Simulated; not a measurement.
# Charge state −1 of S_O in Al2O3 (R-3c), part 2 of 2

One charge state (−1) of a substitutional impurity in Al2O3 (R-3c), run in a cell of 80 host atoms with 1 O taken out and 1 S put in.

Plane-wave PAW DFT, PBEsol; relaxation and single points of a defect supercell at fixed charge in a uniform background.

So far: The starting structure; Relaxing the atoms, PBEsol.

### 3. Single point

Level of this step: plane-wave PAW DFT, PBEsol; single point of a charged defect supercell on the structure relaxed with PBEsol; PAW set soft_1.

Defect states can disperse in a cell of this size, so the energy is taken again at a 2×2×2 shifted mesh, on the relaxed structure. This run also reports how far each state near the gap is spread, and the spin density at the nuclei.

The sampling is now a 2×2×2 shifted mesh.

Input file qm1_M1.point/input.yaml:

```yaml
crystal:
  checkpoint: "../qm1_M1.relax.run"
  host: checkpoint
total_charge: -1
basis:
  ecutwfc: 420
  xc_grid: 2
hamiltonian:
  xc: pbesol
  pseudopotentials: { kind: paw, paw: { folder: soft_1 }, xc_functional: pbe }
kpoints:
  mp_grid: { grid: [2, 2, 2], shift: [0.5, 0.5, 0.5] }
magnetization:
  spin_polarized: true
  initial_magnetization: 1
  spin_locking: { lock_magnetization: hard }
scf:
  occupations: { method: fermi_dirac, width: 0.01 }
  max_iter: 80
output:
  forces: true
  eigenvalues: true
  charged_corrections:
    epsilon: [3.29, 3.29, 3.26]
    static_epsilon: [9.66, 9.66, 11.75]
    defect_position: [0.625, 0.277916, 0.472084]
  eigenstates: { localisation: true }
  populations: true
  efg: {}
  band_densities: [{ bands: [v1, v1] }, { bands: [c1, c1] }]
  write_density: true
  write_potential: true
  volumetric_format: npy
checkpoint:
  read: "../qm1_M1.relax.run"
  write: "../qm1_M1.point.run"
  compress: false
  write_wavefunctions: false
  write_every: 100000
```

Started as:

```console
> dft run input.yaml --threads 4 --pin off --max-ram 7536MiB --backend cpu --events-out ev --progress --plain --runs-dir out
```

Numbers of over 12 decimals in the logs are rounded to 6 here.

Log:

```text
[...]
Warning: at least one further symmetry operation maps every atom of the structure, as the run holds it, onto an atom to within 2.39e-5 (fractional), and is not used: no operation is sought that the atoms, as the run holds them, miss by more than 2.00e-5, [...]
crystal.checkpoint: the structure is that of <dir>, a `relax` run, at its step 6: its result, under pbesol at a charge of -1 e; 80 atoms read, 0 with a starting moment; crystal.structure_sha256 for this input is
[...]
Crystal: 80 atoms, lattice volume = 684.717 Å³
Basis set: ecut = 420 eV, 13355 PW (Γ), exchange–correlation on 144×144×144 points (8 copies of the dense FFT grid, shifted against one another)
Bands: 273, of which v1, the nominal top of the filled ones, is band 193 counted from 1 (192 counted from 0)
Symmetry: 1 space group operations
[...]
k-points: 4 of 8 (time reversal used)
[...]
Starting moments: Σ|m| = 1 μB on 80 of 80 sites; this step starts from the density that it was given
[...]
SCF iter   7: F=-44136.424195 eV  HF=-44136.424195 eV  |F-HF|=5.17e-10  |Δ(HF+E_count)|=   2.79e-9  Δρ=2.30e-7 (↑2.05e-7 ↓2.30e-7)  dr2=8.21e-10  dr2_m=4.07e-11  M=1.000 μB ∫|m|=1.010 μB  ethr=1.19e-12  ⟨swp⟩=7.0  Hψ=9168  notcnv=0
SCF 1 converged in 7 iterations: F = -44136.424195 eV  dr2 = 8.21e-10
[...]
SCF converged after 7 iterations
Stability checked in part: among states of this total moment the steps that led to this state did not find it unstable. No probe was made; neither looks for a lower state of another moment (fixed_total_moment; see scf.lower_state_search)
Magnetization: 1.0000 μB (193.0000 up, 192.0000 down)
Absolute magnetization: 1.0095 μB (∫|ρ↑−ρ↓|, with the PAW one-centre terms)
[...]
Per-site moments (μB) at R_I (Å): [(0.00408924, 0.758366), (0.00188258, 0.742910), (0.00388119, 0.765556), [... 77 left out ...]
Free energy (F): -44136.424195 eV
[...]
Internal energy: -44136.424195 eV  (E = F + TS)
E sigma→0 (E₀):  -44136.424195 eV
Fermi energy:    14.523647 (↑ 15.183017, ↓ 11.453541) eV
[...]
--- Forces (eV/Å), atoms counted from 1 ---
  atom   1  Al    -0.00414302     0.00025567     0.00224200
  atom   2  Al    -0.00492579    -0.00157493    -0.01307784
  [... 13 atoms left out ...]
  atom  16  O      0.01473436     0.02074459     0.00598215
  [... 1 atom left out ...]
  atom  18  O     -0.00992749     0.01769787     0.00361195
  [... 22 atoms left out ...]
  atom  41  Al     0.00402732     0.00561992     0.01341296
  [... 7 atoms left out ...]
  atom  49  S     -0.00491306     0.00673519    -0.00036680
  [... 3 atoms left out ...]
  atom  53  Al     0.00270675    -0.00639130     0.00054402
  atom  54  Al     0.00362271    -0.00595371    -0.00034066
  [... 2 atoms left out ...]
  atom  57  O     -0.00336248    -0.00936985     0.00102098
  atom  58  O     -0.01035597     0.01757673    -0.00298688
  [... 21 atoms left out ...]
  atom  80  O     -0.02507771    -0.00308910    -0.00685023
  max |Σ_I F_I| component: 1.18e-6 eV/Å
--- PAW observables at the nuclei: V_zz in 10²¹ V/m², potentials from the cell's mean, atoms counted from 1 ---
  [... 2 lines on atoms farther from the defect left out ...]
  atom   2  Al V_zz =    -2.960776   η = 0.4178   by run symmetry: allowed
            electrostatic potential = -1232.295386 V   contact ρ = 10082.972983 e/Å³   contact ρ_s (e/Å³): all electrons +0.212653, valence +0.217716
  [... 26 lines on atoms farther from the defect left out ...]
  atom  16  O  V_zz =    +3.407784   η = 0.7057   by run symmetry: allowed
[...]
atom  18  O  V_zz =    -3.181128   η = 0.6921   by run symmetry: allowed
[...]
atom  41  Al V_zz =    -2.960953   η = 0.4173   by run symmetry: allowed
[...]
atom  49  S  V_zz =    -2.991419   η = 0.6012   by run symmetry: allowed
[...]
atom  53  Al V_zz =    -2.614811   η = 0.3604   by run symmetry: allowed
[...]
atom  54  Al V_zz =    -2.613896   η = 0.3604   by run symmetry: allowed
[...]
atom  57  O  V_zz =    -3.240371   η = 0.6673   by run symmetry: allowed
[...]
atom  58  O  V_zz =    -3.181218   η = 0.6918   by run symmetry: allowed
[...]
atom  80  O  V_zz =    +3.408204   η = 0.7054   by run symmetry: allowed
[...]
F Makov-Payne    = n/a  (the rows are of the electrons' constant alone; dft place-levels tells what screens the charge)
[...]
--- Band table (eV; the first three rows and the last of 8) ---
[...]
[... further k-points left out ...]
--- Löwdin populations: 80 sites ---
  site symbol       q [e]    m [muB]
     0     Al      1.7618     0.0189
     1     Al      1.8982     0.0140
  [... 13 atoms left out ...]
    15      O      6.7831     0.0073
  [... 1 atom left out ...]
    17      O      6.7822     0.0076
  [... 22 atoms left out ...]
    40     Al      1.8982     0.0140
  [... 7 atoms left out ...]
    48      S      6.2115     0.0051
  [... 3 atoms left out ...]
    52     Al      1.8663     0.0205
    53     Al      1.8663     0.0205
  [... 2 atoms left out ...]
    56      O      6.7789     0.0086
    57      O      6.7822     0.0076
  [... 21 atoms left out ...]
    79      O      6.7831     0.0073
  spilling = 0.008057 (of n_electrons = 385.000000)
--- Band densities, each state counted as filled ---
  window                                       electrons  max residual (eV)  cut levels
  bands: [v1, v1]                    1.000000 + 1.000000             4.6e-4           0
  bands: [c1, c1]                    1.000000 + 1.000000             4.1e-4           0
```

Run time: 3 min. Hardware: 4 threads of Arm Neoverse V1, shared host; peak memory 3.9 GiB; 11 min of CPU time.

Under PBEsol at a 2×2×2 shifted mesh the largest force component on this structure is 0.03 eV/Å.

States next to the filling edge at the first k-point, on the run's own zero (eigenstates.tsv). The participation number counts the atoms that a state is spread over, of 80; bands count from 0.

| spin | band | energy (eV) | occupation | participation | largest share on | share |
| --- | --- | --- | --- | --- | --- | --- |
| down | 186 | 7.453 | 1.00 | 35.4 | O80 | 0.07 |
| down | 187 | 7.535 | 1.00 | 41.0 | O10 | 0.05 |
| down | 188 | 7.573 | 1.00 | 47.9 | O16 | 0.04 |
| down | 189 | 8.076 | 1.00 | 9.5 | S49 | 0.28 |
| down | 190 | 8.477 | 1.00 | 6.9 | S49 | 0.34 |
| down | 191 | 8.803 | 1.00 | 3.9 | S49 | 0.49 |
| down | 192 | 14.099 | 0.00 | 78.6 | O38 | 0.01 |
| down | 193 | 15.528 | 0.00 | 77.6 | O38 | 0.02 |
| down | 194 | 15.921 | 0.00 | 13.6 | S49 | 0.19 |
| down | 195 | 16.151 | 0.00 | 18.5 | S49 | 0.17 |
| down | 196 | 16.372 | 0.00 | 42.1 | S49 | 0.09 |
| up | 187 | 7.520 | 1.00 | 41.0 | O10 | 0.05 |
| up | 188 | 7.559 | 1.00 | 47.9 | O16 | 0.04 |
| up | 189 | 8.065 | 1.00 | 9.4 | S49 | 0.28 |
| up | 190 | 8.466 | 1.00 | 6.9 | S49 | 0.34 |
| up | 191 | 8.794 | 1.00 | 3.9 | S49 | 0.49 |
| up | 192 | 14.050 | 1.00 | 78.6 | O38 | 0.01 |
| up | 193 | 15.479 | 0.00 | 77.6 | O38 | 0.02 |
| up | 194 | 15.900 | 0.00 | 13.9 | S49 | 0.19 |
| up | 195 | 16.125 | 0.00 | 19.3 | S49 | 0.17 |
| up | 196 | 16.335 | 0.00 | 43.9 | S49 | 0.09 |
| up | 197 | 16.407 | 0.00 | 39.9 | S49 | 0.10 |

Valence electrons by atom (Löwdin), nearest atoms first, with the excess over far atoms of the same element, which can also hold differences between inequivalent host sites (the log counts sites from 0):

```
atom  distance from the centre (Å)  electrons  excess
 S49                          0.12      6.211       -
Al54                          2.09      1.866   0.102
Al53                          2.10      1.866   0.102
 Al2                          2.15      1.898   0.134
Al41                          2.16      1.898   0.134
 O16                          2.58      6.783   0.002
 O80                          2.58      6.783   0.002
 O58                          2.70      6.782   0.001
```

The atoms' spheres hold 0.45 of the 1 μB, none over 0.01 μB.

Isotropic hyperfine couplings from the contact spin densities (Fermi contact term with core polarisation, no dipolar part), the largest:

```csv
atom,isotope,distance from the centre (Å),contact spin density (e/Å³),A (MHz)
Al62,27Al,3.20,0.605,104.5
Al11,27Al,3.19,0.605,104.5
Al44,27Al,3.42,0.576,99.5
Al73,27Al,3.41,0.576,99.5
Al63,27Al,3.58,0.526,90.8
Al64,27Al,3.58,0.525,90.8
Al1,27Al,3.92,0.503,86.9
Al42,27Al,3.92,0.503,86.8
Al22,27Al,5.39,0.492,84.9
Al51,27Al,5.39,0.492,84.9
```

Spin density in the ac plane at fractional y = 0.278, through the centre, with atoms of Al and O and S within 0.45 Å of it.

Ten even steps from '_' (0.00 × 1e-2 e/Å³) to '@' (1.88 × 1e-2 e/Å³), each cell a mean:
```
____::@@%%..__________..__________==@@++__________..______
..____::++::____....________________--++..________________
__________________....____________________________________
______________....____....__________________....__________
__________..........____..____________............________
__________..................__________..............______
__________..............______________..............______
__________........______________________........__________
________________________________________....______________
__________________________________________________________
__________________________________________________________
____::--..________....____________....__________....______
____::%%%%..______________________________________________
______::++::____________________________..________________
__________________________________________________________
______________....______..________________________________
____________........______________________________________
____________....::....____________________________________
____________............______________......__________....
....________............______________......________......
........__....________________________......________......
________....__________________________....____________....
____________..__________________________..______..______..
____--++..________..::..________..==--__________::::______
```
Columns run along a (10.3 Å), rows up along c (10.3 Å). Atoms in or near the plane, at fractional coordinates: Al at (0.32, 0.32), O at (0.13, 0.47), Al at (0.33, 0.82), O at (0.37, 0.53), O at (0.13, 0.97), Al at (0.86, 0.30), O at (0.87, 0.03), S at (0.63, 0.46), Al at (0.82, 0.83), O at (0.88, 0.53), O at (0.63, 0.97).

Valence density in the ac plane at fractional y = 0.278, through the centre, with atoms of Al and O and S within 0.45 Å of it. It is the smooth field of the valence electrons, not physical close to the nuclei.

Ten steps, logarithmic in the rise over the least value, from '_' (0.0 e/Å³) to '@' (7.6 e/Å³), each cell a mean:
```
::++##@@@@##==::--++**##**==::--**@@@@%%**--::==**##**++--
::--++##%%%%**--::--==++++--::::==**%%%%##==::::--==++==--
::..::==++**++--::..::----::::....--==++++==--....::--::::
--::::..::::--::::____..::::----::....::::::::..__..::::::
====--::..__............::::--====--..____..........::::--
==++++==::________..::::::::--++++++--..______....::::::--
--==++==--..________..::::::::--==++==::..______..::::::::
..::--==--::..________........::--------....______........
....::::::::::::::....____....::::::::::::::::::..........
::------::::::--====--::....::----==--::::::--====--::....
--++**++==::::==++##**==::::--==++++++==--::==++##**==::::
--**%%@@##++----++##%%##==----++++++++++==----++##%%##==--
--++%%@@@@##==----++####++----==++++--++++==----++####++--
::--++##%%##++--::--==++==--::--==++++++**++--::--==++==--
::..::==++++++--::..::----::....::==++++++++==--::::----::
::::::..::::--::..____..::::::::::::::--====----......::::
--====::..__............::::--==--::....::::::::......::--
==++++==::________..::::::::--==++==::..______....::::::--
--==++++==::______....::::::::--====--::________..::::::::
::::--====::..______..........::------::..________....::::
..::::::::::::::::..............::::::::::::::::..........
::------::::::--====--::......::----::::::--======--......
--++**++==::::--++****++--::::==++**++--::::==**##**==::::
--**%%%%##++--::==**%%##++--::==##%%%%**--::--**%%%%**==::
```
Columns run along a (10.3 Å), rows up along c (10.3 Å). Atoms in or near the plane, at fractional coordinates: Al at (0.32, 0.32), O at (0.13, 0.47), Al at (0.33, 0.82), O at (0.37, 0.53), O at (0.13, 0.97), Al at (0.86, 0.30), O at (0.87, 0.03), S at (0.63, 0.46), Al at (0.82, 0.83), O at (0.88, 0.53), O at (0.63, 0.97).

Electrostatic potential energy in the ac plane at fractional y = 0.278, through the centre, with atoms of Al and O and S within 0.45 Å of it. With pseudopotentials it is smooth inside the atoms' cores, unlike the true potential.

Values in eV, 13 rows by 16 columns, each cell a mean:
```
  7 -11 -25  -3   3  -1  -4   7   8 -11 -25  -3   2  -2  -3   7
 11  12   6   5  -4   0   0  10  11  12   7   5  -4   1   0  10
  9  11  13  13   4   1  -4   4   8  10  13  13   4   0  -4   5
  7   3   8  12  13   9   4   7   8   3   7  12  13   9   5   8
 10   2  -3   6  13  13  13  12  11   5  -1   5  12  13  13  12
 10   2   3   6   6  -1  10  11   5  -3   3   6   9  -1   7  10
  6 -22 -20   5   6 -15  -7  10   1 -25 -22   0  10  -8 -14   6
 10   4 -13  -3  -3  -1   5  11  10  -5 -22 -15   3   0   4   9
 11  13  13  10  -1   6  -2   8  12  13   9   7   3  -2  -1   4
  6   5  12  13   9   0  -3   5   8   8  12  13  12   3  -3  -3
  8   3   2  10  13  12  10  10   9   1   1   9  13  13  10   8
 11   8   0   3  11  11  12  12  12   6  -1   3  10  10  12  12
  7 -13  -4   7   7 -13  -3   8   7 -15  -5   8   6 -17  -3   8
```
Columns run along a (10.3 Å; values clipped at the 3rd and 97th percentile), rows up along c (10.3 Å). Atoms in or near the plane, at fractional coordinates: Al at (0.32, 0.32), O at (0.13, 0.47), Al at (0.33, 0.82), O at (0.37, 0.53), O at (0.13, 0.97), Al at (0.86, 0.30), O at (0.87, 0.03), S at (0.63, 0.46), Al at (0.82, 0.83), O at (0.88, 0.53), O at (0.63, 0.97).

From the caveats of place-levels on the PBEsol run of this state at a 2×2×2 shifted mesh, each cut to its opening words:

- charge −1 (1 μB): it parts from the run at its places by a charge that spreads by about 3.6 Å along one vector (1.4 Å or more is wide), by its potential at epsilon [3.29, 3.29, [...]
- charge −1 (1 μB): a band-filling correction moves a carrier to the host's band edge, which changes its energy by -1.151 eV
- charge −1 (1 μB): its moments are held at its close (magnetization.spin_locking), by a field of 0.425 eV a Bohr magneton, and its energy and levels are of the state that this [...]

### 4. Outcome

```
charge                                                                 : −1
total moment                                                           : 1.00 μB, locked in the input
energy gained in the first finished relaxation of this state as set up : 5.36 eV, from the randomly displaced start
largest displacement from the ideal sites                              : 0.30 Å
neighbours of S49                                                      : Al 2.10, Al 2.10, Al 2.19, Al 2.19, O 2.69, O 2.69, O 2.73, O 2.73, O 2.74, O 2.74 Å
move of S49 off its site                                               : 0.12 Å
states at the filling edge                                             : highest filled above lowest empty
```

In words: At charge −1 the cell relaxes by 5.36 eV from its start (a figure that depends in part on that start) in its first finished relaxation; after the last one (PBEsol) atoms stand up to 0.30 Å from the ideal sites. place-levels (PBEsol) holds charge −1 at 1 μB, and puts (0/−1) at 6.06 eV (with band filling) above the valence top, with a gap of 6.04 eV. The energy fell by 5.357 eV from the randomly displaced start; against the sites as typed, Al2 ends farthest off, by 0.30 Å, once the mean shift is taken out. Against a neutral run at the same places, place-levels reads the difference in charge as wide (3.60 Å where it is widest against the cell, wide from 1.36 Å); the carrier so read can be that of either run. Under PBEsol at a 2×2×2 shifted mesh, the highest filled level lies above the lowest empty one, over k-points or spin channels, under a smearing of 0.01 eV. Under PBEsol at a 2×2×2 shifted mesh, the place-levels run that reads this state adds a band-filling term of -1.15 eV, which it does where it finds carriers beyond a band edge of the host. Under PBEsol the spin or a carrier reads as spread out; as far as it is, those hyperfine couplings shrink as the cell grows and aren't those of a centre alone. Limits: PBEsol makes the gap too small and tends to spread out bound carriers.

[Logs are printed without paths, hosts, clocks, repeated set-up lines and the standing remarks that a program may print on its own settings, such as how far it seeks lower states.]

[Hosts, paths, dates, database ids (printed as entryN), source tags and the programs' standing remarks are cut or masked in the printed files.]

[A defect's name tells the site on which it was built; relaxed atoms can leave that site.]

[For some hosts the program warned that the k-mesh of the response run may be too coarse for force constants and the static dielectric constant; such warnings are not shown here.]
